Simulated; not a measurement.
# Collinear magnetic orders of Cs2CuF4

Does Cs2CuF4 prefer parallel or opposed moments?

Calculated with an electronic-structure code; PBEsol with U = 6 eV on Cu d; plane-wave spin-polarised DFT, collinear, default PAW files, self-consistent single point.

Report form: the programs' logs are mostly left out.

In doubt: couplings from runs with rigid moments are approximate, which bears on exchange couplings and what follows from them.

## 1. The structure

Symmetry: I4/mmm, No. 139, tetragonal system. Conventional cell: a = 4.319 Å, b = 4.319 Å, c = 14.126 Å, α = 90.00°, β = 90.00°, γ = 90.00°. Nearest to Cs lie 9 F at 2.98 to 3.11 Å. Nearest to Cu lie 6 F at 1.89 to 2.16 Å. F has 1 Cu at 1.89 Å and 5 Cs at 3.06 to 3.11 Å nearest. F has 2 Cu at 2.16 Å and 4 Cs at 2.98 Å nearest. Farther neighbours and most contacts between anions are not listed.

## 2. Run 1 (ferro +)

The density is converged from the given moments; the state reached depends on that start.

All moments start parallel, the simplest order.

File input.yaml:

```yaml
crystal:
  lattice:
    - [-2.1597035575, 2.1597035575, 7.0632472]
    - [2.1597035575, -2.1597035575, 7.0632472]
    - [2.1597035575, 2.1597035575, -7.0632472]
  atoms:
    - { symbol: Cs, position: [0.35435957, 0.35435957, 0.0] }
    - { symbol: Cs, position: [0.64564043, 0.64564043, 0.0] }
    - { symbol: Cu, position: [0.0, 0.0, 0.0], spin: 1.0 }
    - { symbol: F, position: [0.13390815, 0.13390815, 0.0] }
    - { symbol: F, position: [0.86609184, 0.86609184, 0.0] }
    - { symbol: F, position: [0.5, 0.0, 0.5] }
    - { symbol: F, position: [0.0, 0.5, 0.5] }
magnetization:
  spin_polarized: true
kpoints:
  mp_grid: { grid: [10, 10, 10] }
hamiltonian:
  xc: pbesol
  hubbard:
    sites: [{ species: Cu, l: d, u_eff: 6.0 }]
    projectors: ortho-atomic
scf:
  occupations: { method: fermi_dirac, width: 0.1 }
checkpoint:
  write: ground.run
  compress: false
  write_wavefunctions: false
  write_every: 100000
```

On the command line:

```
dft run input.yaml --threads 4 --pin off --max-ram 8192MiB --backend cpu --events-out ev --progress --plain --runs-dir out
```

It took 2.5 min on 4 threads of Arm Neoverse V1, shared host; peak memory 3.9 GiB; 9 min of CPU time.

Site moment by atom:

| atom | site moment (μB) |
| --- | --- |
| Cs1 | 0.001 |
| Cs2 | 0.001 |
| Cu3 | 0.767 |
| F4 | 0.055 |
| F5 | 0.055 |
| F6 | 0.040 |
| F7 | 0.040 |

The run ends ferromagnetic, with moments up to 0.767 μB.

## 3. Start 2: antiferro q=(0,0,1/2) +−

Wavevectors q are in fractions of the reciprocal vectors of the first cell as typed.

Opposed moments come next; the k mesh has the same density, so that energies compare.

To compare like with like, the orbital state of the lowest run so far is carried over.

This order needs a doubled cell of 14 atoms.

File input.yaml:

```yaml
crystal:
  lattice:
    - [-2.1597035575, 2.1597035575, 7.0632472]
    - [2.1597035575, -2.1597035575, 7.0632472]
    - [4.319407115, 4.319407115, -14.1264944]
  atoms:
    - { symbol: Cs, position: [0.35435957, 0.35435957, 0.0] }
    - { symbol: Cs, position: [0.35435957, 0.35435957, 0.5] }
    - { symbol: Cs, position: [0.64564043, 0.64564043, 0.0] }
    - { symbol: Cs, position: [0.64564043, 0.64564043, 0.5] }
    - { symbol: Cu, position: [0.0, 0.0, 0.0], spin: 1.0 }
    - { symbol: Cu, position: [0.0, 0.0, 0.5], spin: -1.0 }
    - { symbol: F, position: [0.13390815, 0.13390815, 0.0] }
    - { symbol: F, position: [0.13390815, 0.13390815, 0.5] }
    - { symbol: F, position: [0.86609184, 0.86609184, 0.0] }
    - { symbol: F, position: [0.86609184, 0.86609184, 0.5] }
    - { symbol: F, position: [0.5, 0.0, 0.25] }
    - { symbol: F, position: [0.5, 0.0, 0.75] }
    - { symbol: F, position: [0.0, 0.5, 0.25] }
    - { symbol: F, position: [0.0, 0.5, 0.75] }
magnetization:
  spin_polarized: true
kpoints:
  mp_grid: { grid: [10, 10, 5] }
hamiltonian:
  xc: pbesol
  hubbard:
    occupation_matrices:
      a2_more:
        matrix:
          - [0.9908, 0.0, 0.0, 0.0, 0.0]
          - [0.0, 0.9971, 0.0, 0.0, 0.0]
          - [0.0, 0.0, 0.9971, 0.0, 0.0]
          - [0.0, 0.0, 0.0, 0.9961, 0.0]
          - [0.0, 0.0, 0.0, 0.0, 0.998]
      a2_less:
        matrix:
          - [0.2415, 0.0, 0.0, 0.0, 0.0]
          - [0.0, 0.9977, 0.0, 0.0, 0.0]
          - [0.0, 0.0, 0.9977, 0.0, 0.0]
          - [0.0, 0.0, 0.0, 0.9939, 0.0]
          - [0.0, 0.0, 0.0, 0.0, 0.998]
    sites:
      - { site: 4, l: d, u_eff: 6.0, starting_ns: [{ spin: up, occupation_matrix: a2_more }, { spin: down, occupation_matrix: a2_less }] }
      - { site: 5, l: d, u_eff: 6.0, starting_ns: [{ spin: up, occupation_matrix: a2_less }, { spin: down, occupation_matrix: a2_more }] }
    projectors: ortho-atomic
scf:
  occupations: { method: fermi_dirac, width: 0.1 }
  lower_state_search: "off"
checkpoint:
  write: ground.run
  compress: false
  write_wavefunctions: false
  write_every: 100000
```

Run time: 73 s. Hardware: 4 threads; peak memory 3 GiB.

Site moment by atom:

| atom | site moment (μB) |
| --- | --- |
| Cs1 | 0.001 |
| Cs2 | -0.001 |
| Cs3 | 0.001 |
| Cs4 | -0.001 |
| Cu5 | 0.755 |
| Cu6 | -0.755 |
| F7 | 0.053 |
| F8 | -0.053 |
| F9 | 0.053 |
| F10 | -0.053 |
| F11 | 0.000 |
| F12 | 0.000 |
| F13 | 0.000 |
| F14 | 0.000 |

The run ends antiferromagnetic, with moments up to 0.755 μB, 1.32 meV an atom below the first run in free energy.

## 4. Order 3, typed as antiferro q=(0,1/2,0) +−

The shells start from the occupation matrices of the lowest run so far, in the hope that the orders share one orbital state.

This order needs a doubled cell of 14 atoms.

This run holds the same structure in another cell (b 7.695 → 15.391 Å, c 15.391 → 7.695 Å).

File input.yaml:

```yaml
crystal:
  lattice:
    - [-2.1597035575, 2.1597035575, 7.0632472]
    - [4.319407115, -4.319407115, 14.1264944]
    - [2.1597035575, 2.1597035575, -7.0632472]
  atoms:
    - { symbol: Cs, position: [0.35435957, 0.177179785, 0.0] }
    - { symbol: Cs, position: [0.35435957, 0.677179785, 0.0] }
    - { symbol: Cs, position: [0.64564043, 0.322820215, 0.0] }
    - { symbol: Cs, position: [0.64564043, 0.822820215, 0.0] }
    - { symbol: Cu, position: [0.0, 0.0, 0.0], spin: 1.0 }
    - { symbol: Cu, position: [0.0, 0.5, 0.0], spin: -1.0 }
    - { symbol: F, position: [0.13390815, 0.066954075, 0.0] }
    - { symbol: F, position: [0.13390815, 0.566954075, 0.0] }
    - { symbol: F, position: [0.86609184, 0.43304592, 0.0] }
    - { symbol: F, position: [0.86609184, 0.93304592, 0.0] }
    - { symbol: F, position: [0.5, 0.0, 0.5] }
    - { symbol: F, position: [0.5, 0.5, 0.5] }
    - { symbol: F, position: [0.0, 0.25, 0.5] }
    - { symbol: F, position: [0.0, 0.75, 0.5] }
magnetization:
  spin_polarized: true
kpoints:
  mp_grid: { grid: [10, 5, 10] }
hamiltonian:
  xc: pbesol
  hubbard:
    occupation_matrices:
      a2_more:
        matrix:
          - [0.9899, 0.0, 0.0, 0.0, 0.0]
          - [0.0, 0.9971, 0.0, 0.0, 0.0]
          - [0.0, 0.0, 0.9971, 0.0, 0.0]
          - [0.0, 0.0, 0.0, 0.9942, 0.0]
          - [0.0, 0.0, 0.0, 0.0, 0.998]
      a2_less:
        matrix:
          - [0.2454, 0.0, 0.0, 0.0, 0.0]
          - [0.0, 0.9977, 0.0, 0.0, 0.0]
          - [0.0, 0.0, 0.9977, 0.0, 0.0]
          - [0.0, 0.0, 0.0, 0.9965, 0.0]
          - [0.0, 0.0, 0.0, 0.0, 0.998]
    sites:
      - { site: 4, l: d, u_eff: 6.0, starting_ns: [{ spin: up, occupation_matrix: a2_more }, { spin: down, occupation_matrix: a2_less }] }
      - { site: 5, l: d, u_eff: 6.0, starting_ns: [{ spin: up, occupation_matrix: a2_less }, { spin: down, occupation_matrix: a2_more }] }
    projectors: ortho-atomic
scf:
  occupations: { method: fermi_dirac, width: 0.1 }
  lower_state_search: "off"
checkpoint:
  write: ground.run
  compress: false
  write_wavefunctions: false
  write_every: 100000
```

It took 1.9 min on 4 threads; peak memory 3.9 GiB.

Site moment by atom:

| atom | site moment (μB) |
| --- | --- |
| Cs1 | 0.001 |
| Cs2 | -0.001 |
| Cs3 | -0.001 |
| Cs4 | 0.001 |
| Cu5 | 0.760 |
| Cu6 | -0.760 |
| F7 | 0.054 |
| F8 | -0.054 |
| F9 | -0.054 |
| F10 | 0.054 |
| F11 | 0.037 |
| F12 | -0.037 |
| F13 | 0.000 |
| F14 | 0.000 |

The run ends antiferromagnetic, with moments up to 0.760 μB, 0.867 meV an atom below the first run in free energy.

## 5. Start 4: ferro +

The same order again, its shells started from the orbital state of the lowest run.

File input.yaml:

```yaml
crystal:
  lattice:
    - [-2.1597035575, 2.1597035575, 7.0632472]
    - [2.1597035575, -2.1597035575, 7.0632472]
    - [2.1597035575, 2.1597035575, -7.0632472]
  atoms:
    - { symbol: Cs, position: [0.35435957, 0.35435957, 0.0] }
    - { symbol: Cs, position: [0.64564043, 0.64564043, 0.0] }
    - { symbol: Cu, position: [0.0, 0.0, 0.0], spin: 1.0 }
    - { symbol: F, position: [0.13390815, 0.13390815, 0.0] }
    - { symbol: F, position: [0.86609184, 0.86609184, 0.0] }
    - { symbol: F, position: [0.5, 0.0, 0.5] }
    - { symbol: F, position: [0.0, 0.5, 0.5] }
magnetization:
  spin_polarized: true
kpoints:
  mp_grid: { grid: [10, 10, 10] }
hamiltonian:
  xc: pbesol
  hubbard:
    occupation_matrices:
      a2_more:
        matrix:
          - [0.9899, 0.0, 0.0, 0.0, 0.0]
          - [0.0, 0.9971, 0.0, 0.0, 0.0]
          - [0.0, 0.0, 0.9971, 0.0, 0.0]
          - [0.0, 0.0, 0.0, 0.9942, 0.0]
          - [0.0, 0.0, 0.0, 0.0, 0.998]
      a2_less:
        matrix:
          - [0.2454, 0.0, 0.0, 0.0, 0.0]
          - [0.0, 0.9977, 0.0, 0.0, 0.0]
          - [0.0, 0.0, 0.9977, 0.0, 0.0]
          - [0.0, 0.0, 0.0, 0.9965, 0.0]
          - [0.0, 0.0, 0.0, 0.0, 0.998]
    sites:
      - { site: 2, l: d, u_eff: 6.0, starting_ns: [{ spin: up, occupation_matrix: a2_more }, { spin: down, occupation_matrix: a2_less }] }
    projectors: ortho-atomic
scf:
  occupations: { method: fermi_dirac, width: 0.1 }
  lower_state_search: "off"
checkpoint:
  write: ground.run
  compress: false
  write_wavefunctions: false
  write_every: 100000
```

Elapsed: 29 s, on 4 threads; peak memory 1.1 GiB; 1.8 min of CPU time.

The run ends ferromagnetic, with moments up to 0.767 μB.

It ends on the same state as the earlier run of this order.

## 6. The states side by side

Lowest of the starts tried; no proof of the ground state. Ranking, by row:

| typed order | final state | order kept | energy over the lowest (meV an atom) | energy (meV a magnetic atom) | largest moment (μB) | net moment (μB a cell) | atoms |
| --- | --- | --- | --- | --- | --- | --- | --- |
| antiferro q=(0,0,1/2) +- | antiferromagnetic | yes | 0 | 0 | 0.755 | 0 | 14 |
| antiferro q=(0,1/2,0) +- | antiferromagnetic | yes | 0.452 | 3.162 | 0.76 | 0 | 14 |
| ferro + | ferromagnetic | yes | 1.319 | 9.233 | 0.767 | 1 | 7 |

## 7. Check by the couplings

Couplings from a run on the lowest state (rigid moments), the nearest shells, then any above a tenth of the largest J:

| pair | distance (Å) | mean J (meV) | range within the shell (meV) |
| --- | --- | --- | --- |
| Cu–Cu | 4.32 | -1.39 | 0 |
| Cu–Cu | 6.11 | -0.157 | 0 |
| Cu–Cu | 7.70 | -0.00113 | 0 |
| Cu–Cu | 8.64 | 0.00351 | 0 |
| Cu–Cu | 9.66 | 3.1e-4 | 0 |

With E = −Σ J e·e over ordered pairs, summed pair by pair out to 9.83 Å, the orders cost (meV a magnetic atom):

| typed order | self-consistent | from the couplings |
| --- | --- | --- |
| antiferro q=(0,0,1/2) +- | 0.0 | 0.0 |
| antiferro q=(0,1/2,0) +- | 3.2 | 4.3 |
| ferro + | 9.2 | 11.1 |

## 8. Results

```
lowest state found                : antiferromagnetic (typed antiferro q=(0,0,1/2) +−)
largest site moment in that state : 0.755 μB
net moment a cell in that state   : 0 μB
next state                        : antiferromagnetic, 3.16 meV a magnetic atom higher
```

Of the runs that finished, the antiferromagnetic state from the start «antiferro q=(0,0,1/2) +−» lies lowest, with moments up to 0.755 μB, 3.2 meV a magnetic atom below the next, another antiferromagnetic state. The moments on Cu change by no more than 2 % between the orders, so they keep their size. The couplings rank the orders as the self-consistent runs do; the largest miss is 1.86 meV, on an order at 9.23 meV.

Caveats: Only 3 distinct collinear end states were compared; further patterns, canted and longer-period orders are not in the ranking. The cell is a computed entry of a database, at its computed volume; whether it is the phase that this substance takes at low temperature was not checked, so the results belong to this structure alone. The program's own search for lower states was off in the run that this rests on.

[Logs and program files are shortened in this print: banners, set-up blocks, solver, clock and traceback lines can be left out without a mark of their own.]

[Logs are printed without paths, hosts, clocks, repeated set-up lines and the standing remarks that a program may print on its own settings, such as how far it seeks lower states.]

[Hosts, paths, dates, database ids (printed as entryN), source tags and the programs' standing remarks are cut or masked in the printed files.]

[Where a cell is said to come from a database of computed structures, the database is the Materials Project.]
